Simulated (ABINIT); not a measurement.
# BP (P6_3mc): G0W0 in ABINIT against the screening cutoff in the self-energy, part 2 of 2

How does the gap of BP (P6_3mc) converge in the screening cutoff in the self-energy?

ABINIT 10.8.3; LDA and many-body steps on it, plane waves. Known limits of the many-body steps: not at the basis limit; coarse k mesh.

So far. Step 2 (Screening, 3×3×2 mesh, 113 bands, screening to 176.9 eV): Local fields lower ε∞ by 9 %. On a Γ-centred mesh this coarse the value itself is usually too large, while a short band sum pulls it down. Step 5 (2.3 Ha): The gap on the mesh goes from 0.92 eV to 1.42 eV, a correction of +0.49 eV.

## Step 6: 3.2 Ha

Level of this step: G0W0 on LDA, plane waves, norm-conserving pseudopotentials (ABINIT).

File run.abi:

```
acell 3*1.0 Angstrom
rprim 
  3.188315636131 0.000000000018 0.000000000000
  -1.594157818081 2.761162336164 0.000000000000
  0.000000000000 0.000000000000 5.290073530000
ntypat 2
znucl 5 15
natom 4
typat 1 1 2 2
xred 
  0.666666666667 0.333333333333 0.500407340000
  0.333333333333 0.666666666667 0.000407340000
  0.666666666667 0.333333333333 0.874592660000
  0.333333333333 0.666666666667 0.374592660000
pp_dirpath "pseudos"
pseudos "B.upf, P.upf"
ecut 34
ngkpt 3 3 2
nshiftk 1
shiftk 0 0 0
kptopt 1
chksymbreak 0
istwfk *1
occopt 1
irdwfk 1
optdriver 4
nband 113
gwcalctyp 0
ecutsigx 34
symsigma 1
nkptgw 2
kptgw 
  0.0000000000 0.0000000000 0.0000000000
  0.3333333333 0.3333333333 0.0000000000
bdgw 
  7 10
  6 11
ecuteps 3.2
irdscr 1
ppmodel 1
indata_prefix "in"
outdata_prefix "out"
tmpdata_prefix "tmp"
```

Launch:

```
$ OMP_NUM_THREADS=1 mpirun -n 4 abinit run.abi > log
```

The program printed:

```text
.Version 10.8.3 of ABINIT. v10.8.2 released Aug 2026.

 Symmetries : space group P6_3 m c (#186); Bravais hP (primitive hexag.)
[... echo of the input left out ...]
== DATASET  1 ==================================================================
-   mpi_nproc: 4, omp_nthreads: 1 (-1 if OMP is not activated)

--- !DatasetInfo
iteration_state: {dtset: 1, }
dimensions: {natom: 4, nkpt: 6, mband: 113, nsppol: 1, nspinor: 1, nspden: 1, mpw: 2994, }
cutoff_energies: {ecut:  34.0, pawecutdg:  -1.0, }
[...]
Band     E0 <VxcDFT>   SigX SigC(E0)      Z dSigC/dE  Sig(E)    E-E0       E
[...]
10  14.875 -12.471  -5.829  -5.735   0.775  -0.291 -11.768   0.703  15.578
       11  14.875 -12.471  -5.829  -5.735   0.775  -0.291 -11.768   0.703  15.578

== END DATASET(S) ==============================================================
================================================================================

 -outvars: echo values of variables after computation  --------
           etotal      0.0000000000E+00
            nband         113
             nkpt           6
          spgroup         186
 [... the other variables as echoed above ...]

 Calculation completed.
```

It took 3.2 s on 4 MPI ranks of Arm Neoverse V2, shared host; peak memory 0.43 GiB; 12 s of CPU time.

This step gave:

```
G0W0 gap on the points computed              : 1.620 eV
starting gap on the mesh                     : 0.9250 eV
k of the valence top                         : 0, 0, 0
k of the conduction bottom                   : 0.3333, 0.3333, 0
least direct G0W0 gap on the computed points : 3.518 eV
```

Against the run before, the gap moves by +0.202 eV.

## Step 7: 4.9 Ha

run.abi, as its differences from that of step 6:

```diff
@@ -37,3 +37,3 @@
   6 11
-ecuteps 3.2
+ecuteps 4.9
 irdscr 1
```

The program printed:

```text
.Version 10.8.3 of ABINIT. v10.8.2 released Aug 2026.

 Symmetries : space group P6_3 m c (#186); Bravais hP (primitive hexag.)
[... echo of the input left out ...]
== DATASET  1 ==================================================================
-   mpi_nproc: 4, omp_nthreads: 1 (-1 if OMP is not activated)

--- !DatasetInfo
iteration_state: {dtset: 1, }
dimensions: {natom: 4, nkpt: 6, mband: 113, nsppol: 1, nspinor: 1, nspden: 1, mpw: 2994, }
cutoff_energies: {ecut:  34.0, pawecutdg:  -1.0, }
[...]
Band     E0 <VxcDFT>   SigX SigC(E0)      Z dSigC/dE  Sig(E)    E-E0       E
[...]
10  14.875 -12.471  -5.829  -5.784   0.773  -0.293 -11.808   0.663  15.539
       11  14.875 -12.471  -5.829  -5.784   0.773  -0.293 -11.808   0.663  15.539

== END DATASET(S) ==============================================================
================================================================================

 -outvars: echo values of variables after computation  --------
           etotal      0.0000000000E+00
            nband         113
             nkpt           6
          spgroup         186
 [... the other variables as echoed above ...]

 Calculation completed.
```

Wall time 4.2 s (4 MPI ranks); peak memory 0.48 GiB.

Numbers from this step:

```yaml
g0w0_gap_on_the_points_computed: 1.690 eV
starting_gap_on_the_mesh: 0.9250 eV
k_of_the_valence_top: 0, 0, 0
k_of_the_conduction_bottom: 0.3333, 0.3333, 0
least_direct_g0w0_gap_on_the_computed_points: 3.554 eV
```

Against the run before, the gap moves by +0.070 eV.

## Step 8: 6.5 Ha

run.abi, as its differences from that of step 7:

```diff
@@ -37,3 +37,3 @@
   6 11
-ecuteps 4.9
+ecuteps 6.5
 irdscr 1
```

The program printed:

```text
.Version 10.8.3 of ABINIT. v10.8.2 released Aug 2026.

 Symmetries : space group P6_3 m c (#186); Bravais hP (primitive hexag.)
[... echo of the input left out ...]
== DATASET  1 ==================================================================
-   mpi_nproc: 4, omp_nthreads: 1 (-1 if OMP is not activated)

--- !DatasetInfo
iteration_state: {dtset: 1, }
dimensions: {natom: 4, nkpt: 6, mband: 113, nsppol: 1, nspinor: 1, nspden: 1, mpw: 2994, }
cutoff_energies: {ecut:  34.0, pawecutdg:  -1.0, }
[...]
Band     E0 <VxcDFT>   SigX SigC(E0)      Z dSigC/dE  Sig(E)    E-E0       E
[...]
10  14.875 -12.471  -5.829  -5.812   0.773  -0.294 -11.830   0.642  15.517
       11  14.875 -12.471  -5.829  -5.812   0.773  -0.294 -11.830   0.642  15.517

== END DATASET(S) ==============================================================
================================================================================

 -outvars: echo values of variables after computation  --------
           etotal      0.0000000000E+00
            nband         113
             nkpt           6
          spgroup         186
 [... the other variables as echoed above ...]

 Calculation completed.
```

Wall time 7.4 s (4 MPI ranks); peak memory 0.56 GiB.

Numbers from this step:

| Item | Value |
| --- | --- |
| G0W0 gap on the points computed | 1.731 eV |
| starting gap on the mesh | 0.9250 eV |
| k of the valence top | 0, 0, 0 |
| k of the conduction bottom | 0.3333, 0.3333, 0 |
| least direct G0W0 gap on the computed points | 3.588 eV |

Against the run before, the gap moves by +0.041 eV.

## Step 9: The runs together

Times are wall times on 4 MPI ranks of Arm Neoverse V2, shared host. The host was busy with other work, so they are no guide to cost. A run's time includes the screening step that it read.

| run | mesh | bands | screening cutoff (eV) | DFT gap (eV) | gap on the mesh (eV) | direct (eV) | ε∞ used | time |
| --- | --- | --- | --- | --- | --- | --- | --- | --- |
| 0.7 Ha | 3×3×2 | 113 | 19 | 0.925 | 1.796 | 3.815 | 12.94 | 9.7 s |
| 1.3 Ha | 3×3×2 | 113 | 35.4 | 0.925 | 1.359 | 3.454 | 12.94 | 9.7 s |
| 2.3 Ha | 3×3×2 | 113 | 62.6 | 0.925 | 1.418 | 3.388 | 12.94 | 10 s |
| 3.2 Ha | 3×3×2 | 113 | 87.1 | 0.925 | 1.620 | 3.518 | 12.94 | 11 s |
| 4.9 Ha | 3×3×2 | 113 | 133.3 | 0.925 | 1.690 | 3.554 | 12.94 | 12 s |
| 6.5 Ha | 3×3×2 | 113 | 176.9 | 0.925 | 1.731 | 3.588 | 12.94 | 15 s |

## Step 10: Results

```json
{
  "0.7 Ha": "1.796 eV",
  "1.3 Ha": "1.359 eV",
  "2.3 Ha": "1.418 eV",
  "3.2 Ha": "1.620 eV",
  "4.9 Ha": "1.690 eV",
  "6.5 Ha": "1.731 eV",
  "known limits": "not at the basis limit; coarse k mesh"
}
```

What this shows: The setting moved: screening cutoff in the self-energy. From 0.7 Ha to 6.5 Ha the gap moves by −0.06 eV, not steadily: it passes through 1.36 eV. The last step still moves it by +0.041 eV. Bands and screening cutoff are coupled, so a series along one setting does not show full convergence. Bands and cutoff are finite, so the gap is not at the basis limit. The miss can reach some tenths of an eV and take either sign; the mesh is an error of its own. In the G0W0 runs levels were corrected at 2 k points alone, so a gap called «on the mesh» is the least over those, and an edge elsewhere would be missed. The 3×3×2 mesh is coarse for this cell, which bears on the long-range parts of exchange and screening.

[Paths, hosts, dates, memory and timing lines, banners, echoed tables and standing remarks are left out of the program output.]

[Logs are printed without paths, hosts, clocks, repeated set-up lines and the standing remarks that a program may print on its own settings, such as how far it seeks lower states.]

[Runs of the session that timed out or met a known fault of the program may be left out.]

[Hosts, paths, dates, database ids (printed as entryN), source tags and the programs' standing remarks are cut or masked in the printed files.]

[G0W0 gaps are taken among the corrected bands and points alone; a level outside them can change the order at an edge.]

[Where the unnamed code stands beside ABINIT at settings called matched, ABINIT's density can come from a denser mesh and the files from another edition; pairs whose starting gaps differed by over 0.03 eV were left out, so agreement reads better than it is.]
